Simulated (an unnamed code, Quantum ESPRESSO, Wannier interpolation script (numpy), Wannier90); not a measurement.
# AgPt: Hall conductivities by two programs, part 2 of 2

Aim: run one cell of AgPt through two programs and see how far the Hall conductivities agree.

unnamed code, and Quantum ESPRESSO with Wannier90; PBE, plane waves, spinors with spin–orbit coupling; Wannier interpolation.

So far. Step 4 (Interpolation on dense meshes): On the meshes from coarse to fine the spin Hall component z:xy at 100 K reads 1159, 1146 and 1153 (hbar/e) S/cm. The last step changes it by under 1 %, so at the Fermi energy the sum has settled for this model. Step 5 (Self-consistent run, Quantum ESPRESSO): The run, held to time reversal, converged; its Fermi energy lies at 20.11 eV on this program's zero.

### Step 9. Berry-phase sums

Level of this step: Wannier interpolation of PBE plane-wave DFT on spinors with spin-orbit coupling, PseudoDojo norm-conserving fully relativistic potentials; rigid bands, intrinsic parts (Wannier interpolation script (numpy)).

The same sums are made on Wannier90's model.

A script takes Wannier90's subspace and gauge as they are, with no iterations of its own, and reads the exact spin matrices. Pairs of states closer than 0.02 eV are damped in the spin and orbital sums (the key broadening serves the optics alone). Meshes are rounded to multiples of the Wannier mesh, and the results are averaged over the point group, which imposes its zeros and equalities. 

berry.in reads:

```
seed = w
model = wannier90
reduce_mesh = true
fermi_energy = 20.11406
temperature = 100
threads = 2
electrons = 21
meshes = 18 18 18  36 36 36  54 54 54
outer_window = 11.08 60.61
frozen_window = 11.08 23.11
broadening = 0.2
```

Started as:

```bash
python berry.py berry.in
```

The program printed:

```text
Wannier interpolation of Berry-phase quantities

 bands 74, functions 36, k-points 216 (6 6 6), neighbours 8
 states in the outer window: 66 to 72; frozen: 20 to 24
 subspace: Omega_I = 27.4563 A^2 [...]; least singular value of the projections 1.38e-01; [...]; share on the trial orbitals 0.9936
 total spread 47.8783 A^2
   n      centre (A)                     spread (A^2)
   1    0.0000    0.0000    0.0000     1.8803
   2    0.0000    0.0000    0.0000     1.8803
   3    0.0000    0.0000    0.0000     2.0098
   4    0.0000    0.0000    0.0000     2.0098
   5    0.0000    0.0000    0.0000     1.9860
   6    0.0000    0.0000    0.0000     1.9860
[...]
sums are averaged over 24 operations of the point group (12 with time reversal)
 Fermi level of the model for 21 electrons at 100 K: 20.0979 eV (-16 meV from the typed one)
 model ready after 16 s

 anomalous Hall conductivity at the Fermi level (S/cm)
   mesh            T = 0: yz          zx          xy    |  T: yz          zx          xy       seconds   points summed
   18   18   18          0.0         0.0         0.0  |         0.0         0.0         0.0      12.2      5832
   36   36   36          0.0         0.0         0.0  |         0.0         0.0         0.0      14.5      6912
   54   54   54          0.0         0.0         0.0  |         0.0         0.0         0.0      39.4     18360
 mesh 18 18 18: spin Hall z:xy x:yz y:zx    1128.0     657.9     567.6; orbital    1683.9   -1411.7    -532.1; Nernst   0.000   0.000   0.000
 mesh 36 36 36: spin Hall z:xy x:yz y:zx    1108.7     658.8     569.4; orbital    1817.6   -1438.7    -530.9; Nernst   0.000   0.000   0.000
 mesh 54 54 54: spin Hall z:xy x:yz y:zx    1155.7     664.0     574.6; orbital    1757.9   -1430.2    -535.5; Nernst   0.000   0.000   0.000
 largest part removed by the averaging on the shifted mesh 18 18 18 (noise of model and mesh): ahc 0, shc 3, ohc 94

 at the Fermi level, T = 100 K: states below 21.013, density of states 0.883 /eV a cell
[...]
plasma energies xx yy zz (eV):    7.087    7.087    4.313
[...]
spin Hall conductivity ((hbar/e) S/cm); rows current, columns field
   x         5.8        0.0        0.0
             0.0       -5.8      664.0
             0.0     -574.6        0.0
   y         0.0       -5.8     -664.0
            -5.8        0.0        0.0
           574.6        0.0        0.0
   z         0.0     1155.7        0.0
         -1155.7        0.0        0.0
             0.0        0.0        0.0
 orbital (atom-centred) Hall conductivity ((hbar/e) S/cm); rows current, columns field
   x        78.9        0.0        0.0
             0.0      -78.9    -1430.2
             0.0      535.5        0.0
   y         0.0      -78.9     1430.2
           -78.9        0.0        0.0
          -535.5        0.0        0.0
   z         0.0     1757.9        0.0
         -1757.9        0.0        0.0
             0.0        0.0        0.0
[...]
done after 82 s
```

It took 82 s on 2 threads of Intel Xeon at 2.70GHz, shared host; peak memory 0.74 GiB; 2.6 min of CPU time.

The model follows the run's bands within 1.5 eV of the Fermi energy to 4.9 meV r.m.s. and 26 meV at worst, inside the 50 and 400 meV that were set as limits.

On the meshes from coarse to fine the spin Hall component z:xy at 100 K reads 1128, 1109 and 1156 (hbar/e) S/cm. The last step changes it by about 4 %.

### Step 10. The two chains compared

Potentials: norm-conserving in the unnamed code, norm-conserving in Quantum ESPRESSO (the same PseudoDojo files). Cutoffs 910 and 966 eV, self-consistent meshes 9×9×9 and 9×9×9, smearing 0.05 and 0.05 eV.

| quantity | unnamed code | Quantum ESPRESSO |
| --- | --- | --- |
| spin Hall conductivity ((hbar/e) S/cm) | 1153 | 1156 |
| miss along the path near the Fermi energy, r.m.s. (eV) | 0.002874 | 0.0049 |

The runs together, line z:xy. Table of spin Hall conductivity, z:xy by shift of the Fermi energy, zero at the neutral filling; values in (hbar/e) S/cm:

| shift of the Fermi energy (eV) | unnamed code | Quantum ESPRESSO |
| --- | --- | --- |
| -1.50 | -200 | -189 |
| -1.40 | -339 | -347 |
| -1.30 | -168 | -185 |
| -1.20 | 27.1 | -10.4 |
| -1.10 | 277 | 246 |
| -1.00 | 442 | 416 |
| -0.90 | 667 | 642 |
| -0.80 | 842 | 821 |
| -0.65 | 1073 | 1058 |
| -0.55 | 1178 | 1166 |
| -0.45 | 1177 | 1160 |
| -0.35 | 1166 | 1146 |
| -0.25 | 1185 | 1173 |
| -0.15 | 1108 | 1084 |
| -0.05 | 1090 | 1107 |
| 0.00 | 1153 | 1156 |
| 0.05 | 1166 | 1140 |
| 0.15 | 1168 | 1149 |
| 0.25 | 1244 | 1237 |
| 0.35 | 1329 | 1336 |
| 0.45 | 1266 | 1260 |
| 0.55 | 1141 | 1170 |
| 0.65 | 972 | 958 |
| 0.80 | 686 | 703 |
| 0.90 | 601 | 610 |
| 1.00 | 492 | 490 |
| 1.10 | 426 | 427 |
| 1.20 | 389 | 391 |
| 1.30 | 346 | 341 |
| 1.40 | 317 | 317 |
| 1.50 | 302 | 302 |

### Step 11. By hand

The volume an atom is 16.06 Å³, and its cube root, d = 2.52 Å, serves as a length scale. One conductance quantum over that length gives (e²/h)/d = 3.874×10⁻⁵ S / 2.52×10⁻⁸ cm = 1537 S/cm. The computed 1156 (ħ/e) × S/cm is 0.75 of that. For a sample with a resistivity of 50 μΩ cm (σ = 2×10⁴ S/cm, a value assumed for the example) the spin Hall angle, θ = (2e/ħ) σ_s/σ, would be 2 × 1156/20000 = 12 %; authors who leave out the factor 2 quote half of that.

### Step 12. Results

- spin Hall conductivity, the unnamed code: 1153 (hbar/e) S/cm
- spin Hall conductivity, Quantum ESPRESSO: 1156 (hbar/e) S/cm

In words: The spin Hall conductivities, 1153 and 1156, differ by 0.26 % of the larger, which lies inside the last mesh step of the sums (47), so no difference between the programs is shown. Along the transition series the intrinsic spin Hall conductivity tends to be negative up to about seven s and d electrons an atom and positive beyond, following the sign of L·S. This crystal has 10, and its sign follows the trend. Over the scan the two curves (z:xy) lie furthest apart at a shift of -1.20 eV (27.1 against -10.4), which is 2.8 % of the larger curve's peak. Both models are summed by one script on like meshes, so this tests the states and the Wannier functions, not the sum. The spin operators differ too: projected for the unnamed code, exact for Quantum ESPRESSO. The orbital Hall values in the logs, 1505 and 1758, rest on different operators (the key l_leaves_out is set in one alone) and can't be compared. Only the intrinsic part is computed; wherever there are carriers, scattering adds side-jump and skew parts of either sign. The cell comes from a database of computed structures and need not be a phase that has been made.

[Logs and program files are shortened in this print: banners, set-up blocks, solver, clock and traceback lines can be left out without a mark of their own.]

[Logs are printed without paths, hosts, clocks, repeated set-up lines and the standing remarks that a program may print on its own settings, such as how far it seeks lower states.]

[Hosts, paths, dates, database ids (printed as entryN), source tags and the programs' standing remarks are cut or masked in the printed files.]

[Where a cell is said to come from a database of computed structures, the database is the Materials Project.]

[Lattice constants of own cells that a recipe calls measured were typed without a cited source.]

[This study's Quantum ESPRESSO runs used version 7.5.]
